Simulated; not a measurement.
# Charge state −1 of Ta_Al in Al2O3 (R-3c)

One charge state (−1) of a substitutional impurity in Al2O3 (R-3c), run in a cell of 80 host atoms with 1 Al taken out and 1 Ta put in.

Program: an electronic-structure code. Level of theory: plane-wave PAW DFT, PBEsol; relaxation and single points of a defect supercell at fixed charge in a uniform background. Results are calculated unless marked as measured.

### Step 1. The structure

The cell holds 80 atoms: 31 Al, 1 Ta and 48 O. Its edges and angles: a = 10.278 Å, b = 10.278 Å, c = 10.278 Å, α = 55.3°, β = 55.3°, γ = 55.3°. It derives from Al2O3 (space group R-3c). Nearest the centre at fractional (0.426, 0.426, 0.426): Ta2 at 0.00 Å, O49 at 1.86 Å, O20 at 1.86 Å, O26 at 1.86 Å, O47 at 1.97 Å, O25 at 1.97 Å, O18 at 1.97 Å, Al1 at 2.66 Å. The cell carries charge −1.

Coordinates:

```xyz
80
Lattice="4.7733 2.7559 8.6752 -4.7733 2.7559 8.6752 0.0000 -5.5117 8.6752" Properties=species:S:1:pos:R:3 pbc="T T T"
Al    0.0000    0.0000    8.4317
Ta    0.0000    0.0000   11.0876
Al    0.0000    0.0000    1.9253
Al    0.0000    0.0000    4.5811
O     0.9268   -1.3779    5.4220
O     1.6567    0.1137    7.5908
O    -1.6567   -0.1137    5.4220
O     0.7299    1.4916    5.4220
O    -0.7299   -1.4916    7.5908
O    -0.9268    1.3779    7.5908
Al    0.0000   -2.7559   12.7694
Al    0.0000   -2.7559   15.4252
Al    0.0000   -2.7559    6.2629
Al    0.0000   -2.7559    8.9188
O     0.9268   -4.1338    9.7597
O     1.6567   -2.6422   11.9285
O    -1.6567   -2.8696    9.7597
O     0.7299   -1.2642    9.7597
O    -0.7299   -4.2475   11.9285
O    -0.9268   -1.3779   11.9285
Al   -2.3867    1.3779   12.7694
Al   -2.3867    1.3779   15.4252
Al   -2.3867    1.3779    6.2629
Al   -2.3867    1.3779    8.9188
O    -1.4598    0.0000    9.7597
O    -0.7299    1.4916   11.9285
O    -4.0434    1.2642    9.7597
O    -1.6567    2.8696    9.7597
O    -3.1166   -0.1137   11.9285
O    -3.3135    2.7559   11.9285
Al   -2.3867   -1.3779   17.1070
Al   -2.3867   -1.3779   19.7628
Al   -2.3867   -1.3779   10.6005
Al   -2.3867   -1.3779   13.2564
O    -1.4598   -2.7559   14.0973
O    -0.7299   -1.2642   16.2661
O    -4.0434   -1.4916   14.0973
O    -1.6567    0.1137   14.0973
O    -3.1166   -2.8696   16.2661
O    -3.3135    0.0000   16.2661
Al    2.3867    1.3779   12.7694
Al    2.3867    1.3779   15.4252
Al    2.3867    1.3779    6.2629
Al    2.3867    1.3779    8.9188
O     3.3135    0.0000    9.7597
O     4.0434    1.4916   11.9285
O     0.7299    1.2642    9.7597
O     3.1166    2.8696    9.7597
O     1.6567   -0.1137   11.9285
O     1.4598    2.7559   11.9285
Al    2.3867   -1.3779   17.1070
Al    2.3867   -1.3779   19.7628
Al    2.3867   -1.3779   10.6005
Al    2.3867   -1.3779   13.2564
O     3.3135   -2.7559   14.0973
O     4.0434   -1.2642   16.2661
O     0.7299   -1.4916   14.0973
O     3.1166    0.1137   14.0973
O     1.6567   -2.8696   16.2661
O     1.4598    0.0000   16.2661
Al    0.0000    2.7559   17.1070
Al    0.0000    2.7559   19.7628
Al    0.0000    2.7559   10.6005
Al    0.0000    2.7559   13.2564
O     0.9268    1.3779   14.0973
O     1.6567    2.8696   16.2661
O    -1.6567    2.6422   14.0973
O     0.7299    4.2475   14.0973
O    -0.7299    1.2642   16.2661
O    -0.9268    4.1338   16.2661
Al    0.0000    0.0000   21.4446
Al    0.0000    0.0000   24.1004
Al    0.0000    0.0000   14.9382
Al    0.0000    0.0000   17.5940
O     0.9268   -1.3779   18.4349
O     1.6567    0.1137   20.6037
O    -1.6567   -0.1137   18.4349
O     0.7299    1.4916   18.4349
O    -0.7299   -1.4916   20.6037
O    -0.9268    1.3779   20.6037
```

The host's dielectric constants go in as inputs: (3.29, 3.29, 3.26) for the electrons alone, (9.66, 9.66, 11.75) with the ions, from a response run on this crystal (DFPT, PBEsol) at that run's own cell.

The cell's shortest repeat is 9.5 Å.

Spin is on, and the cell's moment is fixed at 1 μB.

### Step 2. Relaxation, PBEsol

Each atom starts 0.05 Å or so off its site in a random direction: a symmetric start keeps its symmetry, and would miss off-centre moves and Jahn–Teller distortions. Forces are taken at one point at (¼, ¼, ¼). The cell holds 1 electron more than the neutral one, with a uniform background that keeps it neutral on the whole. The electron count is odd, so at least one spin is unpaired; this run locks the moment at 1 μB.

qm1_M1.relax/input.yaml

```yaml
crystal:
  lattice:
    - [2.38665266, 1.37793456, 4.33762254]
    - [-2.38665266, 1.37793456, 4.33762254]
    - [0.0, -2.75586912, 4.33762254]
  atoms:
    - { symbol: Al, position: [0.6479532, 0.6479532, 0.6479532] }
    - { symbol: Al, position: [0.8520468, 0.8520468, 0.8520468] }
    - { symbol: Al, position: [0.1479532, 0.1479532, 0.1479532] }
    - { symbol: Al, position: [0.3520468, 0.3520468, 0.3520468] }
    - { symbol: O, position: [0.44416831, 0.05583169, 0.75] }
    - { symbol: O, position: [0.94416831, 0.25, 0.55583169] }
    - { symbol: O, position: [0.05583169, 0.75, 0.44416831] }
    - { symbol: O, position: [0.75, 0.44416831, 0.05583169] }
    - { symbol: O, position: [0.25, 0.55583169, 0.94416831] }
    - { symbol: O, position: [0.55583169, 0.94416831, 0.25] }
  supercell: [2, 2, 2]
  defects: [{ substitution: { at: 1, symbol: Ta } }]
total_charge: -1
basis:
  ecutwfc: 420
  xc_grid: 2
hamiltonian:
  xc: pbesol
  pseudopotentials: { kind: paw, paw: { folder: soft_1 }, xc_functional: pbe }
kpoints:
  mp_grid: { grid: [1, 1, 1], shift: [0.25, 0.25, 0.25] }
magnetization:
  spin_polarized: true
  initial_magnetization: 1
  spin_locking: { lock_magnetization: hard }
scf:
  occupations: { method: fixed }
  max_iter: 60
output:
  forces: true
  charged_corrections: { epsilon: [3.29, 3.29, 3.26], static_epsilon: [9.66, 9.66, 11.75] }
relax:
  f_tol: 0.02
  max_steps: 80
  random_displacement: { amplitude: 0.05, seed: 6464 }
checkpoint:
  write: "../qm1_M1.relax.run"
  compress: false
  write_wavefunctions: true
  write_every: 100000
```

Launch:

```
$ dft run input.yaml --threads 4 --pin off --max-ram 7536MiB --backend cpu --events-out ev --progress --plain --runs-dir out
```

Numbers of over 12 decimals in the logs are rounded to 6 here.

Log:

```text
[... repeated set-up lines and file paths are left out, and long positions are rounded to six places ...]
Engine: dft, aarch64-unknown-linux-gnu
Pseudopotentials: kind: paw
Pseudopotential: Al, paw, valence charge 3, recommended cutoff 420 eV (normal), soft_1/Al.paw
Pseudopotential: Ta, paw, valence charge 13, recommended cutoff 420 eV (normal), soft_1/Ta.paw
Pseudopotential: O, paw, valence charge 6, recommended cutoff 420 eV (normal), soft_1/O.paw
Functional definition: PBEsol
  exchange = pbesol_x
  correlation = pbesol_c
Crystal: 80 atoms, lattice volume = 684.717 Å³
Basis set: ecut = 420 eV, 13355 PW (Γ), exchange–correlation on 144×144×144 points (8 copies of the dense FFT grid, shifted against one another)
Bands: 278, of which v1, the nominal top of the filled ones, is band 198 counted from 1 (197 counted from 0)
Symmetry: 1 space group operations
k-points: 1
Non-local potential: Al, projectors of the file, l = 0: 2, l = 1: 2, l = 2: 1
Non-local potential: Ta, projectors of the file, l = 0: 3, l = 1: 2, l = 2: 2, l = 3: 1
Non-local potential: O, projectors of the file, l = 0: 2, l = 1: 2, l = 2: 1
PAW form: soft (Blöchl's): semilocal exchange-correlation on the pseudo side does not see the compensation charge
PAW frozen core: Al, regenerated for the run's functional, and the local potential with it (the file was generated under x = pbe(κ = 0.804, μ = 0.219515), c = pbe(β = 0.066725))
PAW frozen core: Ta, regenerated for the run's functional, and the local potential with it (the file was generated under x = pbe(κ = 0.804, μ = 0.219515), c = pbe(β = 0.066725))
PAW frozen core: O, regenerated for the run's functional, and the local potential with it (the file was generated under x = pbe(κ = 0.804, μ = 0.219515), c = pbe(β = 0.066725))
PAW one-centre angular grid: Al, 110 points (default); XC on 64 Gauss nodes
PAW one-centre angular grid: Ta, 590 points (default); XC on 64 Gauss nodes
PAW one-centre angular grid: O, 110 points (default); XC on 64 Gauss nodes
Initial density: superposition of atomic densities (chi_scale 0.1, normalization cell, long waves kept (reshape's long-wave potential 0.36 eV rms))
Starting moments: Σ|m| = 1 μB on 80 of 80 sites
Initial wavefunctions: pseudopotential atomic-orbital guess
Functional: x = pbesol(κ = 0.804, μ = 0.123457), c = pbesol(β = 0.046)
SCF iter   1: F=—  HF=-53121.507918 eV  |F-HF|=—  |Δ(HF+E_count)|=         —  Δρ=5.86e-2 (↑5.86e-2 ↓5.64e-2)  dr2=1.16e2  dr2_m=2.94e-1  M=1.000 μB ∫|m|=1.023 μB  β_m=0.30  ethr=3.10e-3  ⟨swp⟩=5.0  Hψ=1699  notcnv=0  defer=156
preconditioner: auto → Resta (q_TF=auto, 2.489 Å⁻¹)  ε∞=3.4  [insulator: Δε(μ)=0.084 eV  Ē_g=17.967 eV  n_scr=174 (ndim 8)  ℏωp=27.9 eV  f_vac=0.000  ε∞_Penn≈3.4]
spin=Collinear: Resta preconditioning applied to the charge; magnetization (m = ρ↑ − ρ↓) channel mixes plain (no charge-response kernel on spin).
SCF iter   2: F=—  HF=-53097.732472 eV  |F-HF|=—  |Δ(HF+E_count)|=    2.38e1  Δρ=3.13e-2 (↑3.13e-2 ↓2.99e-2)  dr2=3.65e1  dr2_m=1.31e-1  M=1.000 μB ∫|m|=1.024 μB  β_m=0.46  ethr=3.10e-3  ⟨swp⟩=3.0  Hψ=981  notcnv=0  defer=157
SCF iter   3: F=—  HF=-53091.471985 eV  |F-HF|=—  |Δ(HF+E_count)|=    6.26e0  Δρ=1.51e-2 (↑1.51e-2 ↓1.48e-2)  dr2=9.90e0  dr2_m=9.75e-3  M=1.000 μB ∫|m|=1.019 μB  β_m=0.46  ethr=3.10e-3  ⟨swp⟩=4.0  Hψ=991  notcnv=0  defer=156
SCF iter   4: F=—  HF=-53089.590444 eV  |F-HF|=—  |Δ(HF+E_count)|=    1.88e0  Δρ=1.03e-2 (↑1.01e-2 ↓1.03e-2)  dr2=3.00e0  dr2_m=1.42e-2  M=1.000 μB ∫|m|=1.043 μB  β_m=0.73  ethr=2.51e-3  ⟨swp⟩=3.0  Hψ=583  notcnv=0  defer=155
SCF iter   5: F=—  HF=-53090.972900 eV  |F-HF|=—  |Δ(HF+E_count)|=    1.38e0  Δρ=1.36e-2 (↑1.36e-2 ↓1.33e-2)  dr2=1.20e1  dr2_m=2.03e-2  M=1.000 μB ∫|m|=1.074 μB  β_m=0.63  ethr=7.60e-4  ⟨swp⟩=3.5  Hψ=895  notcnv=0  defer=157  recentre
SCF iter   6: F=—  HF=-53089.197200 eV  |F-HF|=—  |Δ(HF+E_count)|=    1.78e0  Δρ=5.62e-3 (↑5.62e-3 ↓4.53e-3)  dr2=4.76e-1  dr2_m=2.84e-2  M=1.000 μB ∫|m|=1.495 μB  β_m=0.53  ethr=7.60e-4  ⟨swp⟩=3.0  Hψ=978  notcnv=0  defer=157
SCF iter   7: F=—  HF=-53089.162901 eV  |F-HF|=—  |Δ(HF+E_count)|=   3.43e-2  Δρ=5.84e-3 (↑5.84e-3 ↓2.52e-3)  dr2=1.97e-1  dr2_m=7.55e-2  M=1.000 μB ∫|m|=2.025 μB  β_m=0.64  ethr=1.21e-4  ⟨swp⟩=2.0  Hψ=773  notcnv=0  defer=157
SCF iter   8: F=—  HF=-53089.222761 eV  |F-HF|=—  |Δ(HF+E_count)|=   5.99e-2  Δρ=6.82e-3 (↑6.82e-3 ↓1.62e-3)  dr2=3.63e-1  dr2_m=1.05e-1  M=1.000 μB ∫|m|=2.418 μB  β_m=0.82  ethr=5.00e-5  ⟨swp⟩=2.5  Hψ=806  notcnv=0  defer=157
SCF iter   9: F=—  HF=-53089.274440 eV  |F-HF|=—  |Δ(HF+E_count)|=   5.17e-2  Δρ=3.91e-3 (↑3.91e-3 ↓1.07e-3)  dr2=2.16e-1  dr2_m=1.74e-2  M=1.000 μB ∫|m|=2.513 μB  β_m=0.91  ethr=5.00e-5  ⟨swp⟩=3.5  Hψ=813  notcnv=0  defer=157
SCF iter  10: F=—  HF=-53089.267809 eV  |F-HF|=—  |Δ(HF+E_count)|=   6.63e-3  Δρ=2.35e-3 (↑2.35e-3 ↓1.74e-3)  dr2=1.50e-1  dr2_m=2.75e-3  M=1.000 μB ∫|m|=2.531 μB  β_m=0.72  ethr=5.00e-5  ⟨swp⟩=3.0  Hψ=888  notcnv=0  defer=157
SCF iter  11: F=—  HF=-53089.252961 eV  |F-HF|=—  |Δ(HF+E_count)|=   1.48e-2  Δρ=1.82e-3 (↑1.82e-3 ↓1.39e-3)  dr2=6.85e-2  dr2_m=3.66e-3  M=1.000 μB ∫|m|=2.469 μB  β_m=0.37  ethr=3.79e-5  ⟨swp⟩=2.0  Hψ=414  notcnv=0  defer=157
SCF iter  12: F=—  HF=-53089.246862 eV  |F-HF|=—  |Δ(HF+E_count)|=   6.10e-3  Δρ=1.23e-3 (↑1.23e-3 ↓6.17e-4)  dr2=8.52e-3  dr2_m=2.60e-3  M=1.000 μB ∫|m|=2.305 μB  β_m=0.77  ethr=1.73e-5  ⟨swp⟩=3.0  Hψ=811  notcnv=0  defer=157
SCF iter  13: F=—  HF=-53089.249380 eV  |F-HF|=—  |Δ(HF+E_count)|=   2.52e-3  Δρ=1.35e-3 (↑1.35e-3 ↓2.40e-4)  dr2=3.05e-2  dr2_m=2.67e-3  M=1.000 μB ∫|m|=2.388 μB  β_m=0.59  ethr=2.16e-6  ⟨swp⟩=2.5  Hψ=957  notcnv=0  defer=157  recentre
SCF iter  14: F=—  HF=-53089.248127 eV  |F-HF|=—  |Δ(HF+E_count)|=   1.25e-3  Δρ=1.08e-3 (↑1.08e-3 ↓7.22e-5)  dr2=1.20e-2  dr2_m=1.88e-3  M=1.000 μB ∫|m|=2.197 μB  β_m=0.53  ethr=2.16e-6  ⟨swp⟩=2.5  Hψ=809  notcnv=0  defer=157
SCF iter  15: F=—  HF=-53089.247770 eV  |F-HF|=—  |Δ(HF+E_count)|=   3.57e-4  Δρ=2.95e-4 (↑2.95e-4 ↓5.32e-5)  dr2=4.22e-4  dr2_m=1.28e-4  M=1.000 μB ∫|m|=2.269 μB  β_m=0.59  ethr=2.16e-6  ⟨swp⟩=1.5  Hψ=490  notcnv=0  defer=157
SCF iter  16: F=—  HF=-53089.247763 eV  |F-HF|=—  |Δ(HF+E_count)|=   7.37e-6  Δρ=2.57e-4 (↑2.57e-4 ↓5.19e-5)  dr2=7.20e-4  dr2_m=1.26e-4  M=1.000 μB ∫|m|=2.290 μB  β_m=0.59  ethr=1.07e-7  ⟨swp⟩=2.0  Hψ=805  notcnv=0  defer=157
SCF iter  17: F=—  HF=-53089.247867 eV  |F-HF|=—  |Δ(HF+E_count)|=   1.03e-4  Δρ=5.02e-4 (↑5.02e-4 ↓2.13e-5)  dr2=2.67e-3  dr2_m=3.98e-4  M=1.000 μB ∫|m|=2.238 μB  β_m=0.68  ethr=1.07e-7  ⟨swp⟩=2.0  Hψ=805  notcnv=0  defer=157  recentre
SCF iter  18: F=—  HF=-53089.247781 eV  |F-HF|=—  |Δ(HF+E_count)|=   8.56e-5  Δρ=7.96e-5 (↑7.96e-5 ↓1.86e-5)  dr2=3.00e-5  dr2_m=9.95e-6  M=1.000 μB ∫|m|=2.272 μB  β_m=0.65  ethr=1.07e-7  ⟨swp⟩=2.0  Hψ=803  notcnv=0  defer=157
SCF iter  19: F=—  HF=-53089.247784 eV  |F-HF|=—  |Δ(HF+E_count)|=   3.32e-6  Δρ=5.83e-5 (↑5.83e-5 ↓5.56e-6)  dr2=3.69e-5  dr2_m=5.23e-6  M=1.000 μB ∫|m|=2.269 μB  β_m=0.65  ethr=7.61e-9  ⟨swp⟩=2.5  Hψ=804  notcnv=0  defer=157
SCF iter  20: F=-53089.247783 eV  HF=-53089.247783 eV  |F-HF|=5.46e-8  |Δ(HF+E_count)|=   1.07e-6  Δρ=7.59e-6 (↑7.59e-6 ↓2.88e-6)  dr2=3.27e-7  dr2_m=8.89e-8  M=1.000 μB ∫|m|=2.273 μB  ethr=2.53e-9  ⟨swp⟩=1.5  Hψ=1369  notcnv=0
SCF 1 converged in 20 iterations: F = -53089.247783 eV  dr2 = 3.27e-7
  greatest PAW one-centre occupation: 1.001 electrons in one spin orbital (limit 2), on the Ta atom at site 1 (counted from 0), in its partial waves of l = 1
relax step   1: F+E_penalty+E_count = -53089.24778312 eV  Δ(F+E_penalty+E_count) = +0.000e0 eV  max|allowed force component| = 7.554e0 eV/Å  Δτ_max = 0.0000 Å  (20 SCF iters, dr2 threshold 1.00e-5 eV, accepted)
[... the SCF cycles and remarks between the steps are left out from here to the last step ...]
relax step   2: F+E_penalty+E_count = -53092.74746567 eV  Δ(F+E_penalty+E_count) = -3.500e0 eV  max|allowed force component| = 2.671e0 eV/Å  Δτ_max = 0.1460 Å  (15 SCF iters, dr2 threshold 1.00e-4 eV, accepted)
relax step   3: F+E_penalty+E_count = -53094.16304538 eV  Δ(F+E_penalty+E_count) = -1.416e0 eV  max|allowed force component| = 8.922e-1 eV/Å  Δτ_max = 0.1308 Å  (10 SCF iters, dr2 threshold 1.00e-4 eV, accepted)
relax step   4: F+E_penalty+E_count = -53094.41378781 eV  Δ(F+E_penalty+E_count) = -2.507e-1 eV  max|allowed force component| = 1.938e-1 eV/Å  Δτ_max = 0.0605 Å  (8 SCF iters, dr2 threshold 8.88e-5 eV, accepted)
relax step   5: F+E_penalty+E_count = -53094.42659289 eV  Δ(F+E_penalty+E_count) = -1.281e-2 eV  max|allowed force component| = 9.100e-2 eV/Å  Δτ_max = 0.0350 Å  (9 SCF iters, dr2 threshold 2.35e-6 eV, accepted)
relax step   6: F+E_penalty+E_count = -53094.43083785 eV  Δ(F+E_penalty+E_count) = -4.245e-3 eV  max|allowed force component| = 1.946e-2 eV/Å  Δτ_max = 0.0132 Å  (8 SCF iters, dr2 threshold 5.18e-7 eV, accepted)
iter 1 solved again at ethr=1.28e-12 eV; its pass at ethr=3.10e-3 eV (dr2=5.04e-9 eV) is discarded
SCF iter   1: F=—  HF=-53094.430838 eV  |F-HF|=—  |Δ(HF+E_count)|=         —  Δρ=1.19e-6 (↑1.19e-6 ↓1.07e-6)  dr2=4.96e-9  dr2_m=6.52e-9  M=1.000 μB ∫|m|=2.163 μB  β_m=0.30  ethr=1.28e-12  ⟨swp⟩=2.0  Hψ=1535  notcnv=0  defer=150
iter 2 did not close the SCF: its close was put off for a magnetic moment that had not settled (scf_convergence_deferred on its scf_iter line)
SCF iter   2: F=-53094.430838 eV  HF=-53094.430838 eV  |F-HF|=5.90e-9  |Δ(HF+E_count)|=   3.60e-9  Δρ=1.02e-6 (↑1.02e-6 ↓8.98e-7)  dr2=1.42e-9  dr2_m=5.43e-9  M=1.000 μB ∫|m|=2.163 μB  β_m=0.65  ethr=1.25e-12  ⟨swp⟩=2.0  Hψ=959  notcnv=0
iter 3 did not close the SCF: its close was put off for a magnetic moment that had not settled (scf_convergence_deferred on its scf_iter line)
SCF iter   3: F=-53094.430838 eV  HF=-53094.430838 eV  |F-HF|=2.66e-9  |Δ(HF+E_count)|=   1.19e-8  Δρ=7.07e-7 (↑7.07e-7 ↓5.96e-7)  dr2=5.01e-10  dr2_m=2.53e-9  M=1.000 μB ∫|m|=2.163 μB  β_m=0.82  ethr=1.00e-12  ⟨swp⟩=1.0  Hψ=1368  notcnv=0
SCF iter   4: F=-53094.430838 eV  HF=-53094.430838 eV  |F-HF|=4.37e-11  |Δ(HF+E_count)|=   9.92e-9  Δρ=1.20e-7 (↑1.19e-7 ↓1.20e-7)  dr2=2.00e-10  dr2_m=4.04e-11  M=1.000 μB ∫|m|=2.163 μB  ethr=1.00e-12  ⟨swp⟩=1.0  Hψ=1368  notcnv=0
SCF 7 converged in 4 iterations: F = -53094.430838 eV  dr2 = 2.00e-10
relax step   7: F+E_penalty+E_count = -53094.43083787 eV  Δ(F+E_penalty+E_count) = -2.091e-8 eV  max|allowed force component| = 1.946e-2 eV/Å  Δτ_max = 0.0000 Å  (4 SCF iters, accepted)
NSCF: frozen V_eff on 1 k-points
the band table was solved once a step of the walk had ended and its energy, with any forces and stress, was formed, with the checks that follow a solve (2844 applications of the Hamiltonian). They found nothing against the state; [...]
SCF converged after 4 iterations
Magnetization: 1.0000 μB (198.0000 up, 197.0000 down)
Absolute magnetization: 2.1953 μB (∫|ρ↑−ρ↓|, with the PAW one-centre terms)
Spin contamination: 1.0029 ħ² per cell (⟨S²⟩ above its minimum at these occupations)
Per-site moments (μB) at R_I (Å): [(-0.00343157, 0.769860), (0.435686, 0.856869), (-0.000957643, 0.766262), [... 77 left out ...]
Free energy (F): -53094.430838 eV
Harris-Foulkes:  -53094.430838 eV  (|F-HF|=4.37e-11)
Internal energy: -53094.430838 eV  (E = F + TS)
E sigma→0 (E₀):  -53094.430838 eV
Fermi energy:    13.689578 (↑ 13.516723, ↓ 13.689578) eV
--- Per-component energies (eV) ---
  E_band       = 366.232584
  E_kinetic    = 9502.692971
  E_local      = -16539.452621  (includes V_loc(G=0)·N_el)
  E_nonlocal   = 2817.192213
  E_hartree    = 6278.195952
  E_xc         = -4975.731087
  E_vxc        = -5636.941524  (∫ρ·V_xc dr)
  E_paw        = -29909.381408  (= ΣΔE_a)
  E_vpaw       = -2333.688402  (= ΣTr[D̂ρ^β])
  E_aug_tail   = 0.038154  (compensation charges beyond the density's cutoff)
  E_ewald      = -20270.485855
  E_core_change = 2.500844  (= ΣΔE_core)
  E_smearing   = -0.000000  (= −TS)
  E_closure    = -0.000000  (closes the sum)
  E_deformation_potential = -18.909766  (in the stress; not in F)
  Σ components = -53094.430838   (vs F -53094.430838, Δ=0.00e0)
--- Forces (eV/Å), atoms counted from 1 ---
  atom   1  Al    -0.00224200    -0.00185785     0.01946219
  atom   2  Ta    -0.00828744     0.00372506    -0.01814641
  [... 15 atoms left out ...]
  atom  18  O      0.00718919    -0.00759713     0.00314803
  [... 1 atom left out ...]
  atom  20  O      0.00423505    -0.00993725     0.00051928
  [... 4 atoms left out ...]
  atom  25  O     -0.00145016     0.00097144     0.00165073
  atom  26  O      0.00234519     0.00455709    -0.00093172
  [... 20 atoms left out ...]
  atom  47  O      0.00507115     0.00733101    -0.00224666
  [... 1 atom left out ...]
  atom  49  O      0.00016921     0.00031109     0.00463570
  [... 3 atoms left out ...]
  atom  53  Al    -0.00303816     0.00130730    -0.00111163
  [... 9 atoms left out ...]
  atom  63  Al    -0.00263628    -0.00324923     0.00433548
  [... 17 atoms left out ...]
  max |Σ_I F_I| component: 2.61e-6 eV/Å
--- Charged-cell corrections in eV (Makov–Payne, q = -1.000 e, ε = [9.660, 9.660, 11.750]) ---
  F (periodic)     = -53094.430838  (uncorrected; the corrections below are reported, never added to it)
  E_corr1          = +0.228800  (monopole, q²α_M/2ε̄L, of the cell on which ε is isotropic)
  F Makov-Payne    = -53094.202038  (F + E_corr1; no measured alignment; for a localised charge, not one spread in a band: unchecked)
  no potential alignment in this run, which stands beside a crystal: run the host's input off dft write-host-input, and read the two finished runs by dft place-levels (neither reads a slab, a wire or a sheet, whose cell leaves a vacuum)
--- Band table (eV) ---
  k-point 0 ↑: bands = ["-54.9967", "-22.0402", "-22.0398", "-21.6750", [... 270 left out ...] "20.7901", "20.8792", "20.8940", "21.0310"]
  k-point 0 ↓: bands = ["-54.6441", "-21.6282", "-21.3373", "-21.3350", [... 270 left out ...] "20.7984", "20.8856", "20.9119", "21.0363"]
--- Relaxed structure (7 steps of the walk, 7 accepted, 0 SCFs on fresh bases) ---
  F+E_penalty+E_count = -53094.43083787 eV   max|allowed force component| = 1.946e-2 eV/Å
  atoms:
    - { symbol: Al, position: [0.325261, 0.324399, 0.324559] }
    - { symbol: Ta, position: [0.429217, 0.428253, 0.428525] }
    [... 15 atoms left out ...]
    - { symbol: O, position: [0.375958, 0.204626, 0.535052] }
    [... 1 atom left out ...]
    - { symbol: O, position: [0.252282, 0.475461, 0.651467] }
    [... 4 atoms left out ...]
    - { symbol: O, position: [0.205458, 0.534968, 0.375277] }
    - { symbol: O, position: [0.476122, 0.651409, 0.251671] }
    [... 20 atoms left out ...]
    - { symbol: O, position: [0.535784, 0.375076, 0.204828] }
    [... 1 atom left out ...]
    - { symbol: O, position: [0.652310, 0.251322, 0.475461] }
    [... 3 atoms left out ...]
    - { symbol: Al, position: [0.577039, 0.069255, 0.575386] }
    [... 9 atoms left out ...]
    - { symbol: Al, position: [0.576044, 0.576148, 0.069494] }
    [... 17 atoms left out ...]
```

Wall time 3.5 min (4 threads of Arm Neoverse V1, shared host); peak memory 2.3 GiB; 14 min of CPU time.

(Continued in part 2 of 2.)

[Logs are printed without paths, hosts, clocks, repeated set-up lines and the standing remarks that a program may print on its own settings, such as how far it seeks lower states.]

[Hosts, paths, dates, database ids (printed as entryN), source tags and the programs' standing remarks are cut or masked in the printed files.]

[A defect's name tells the site on which it was built; relaxed atoms can leave that site.]

[For some hosts the program warned that the k-mesh of the response run may be too coarse for force constants and the static dielectric constant; such warnings are not shown here.]
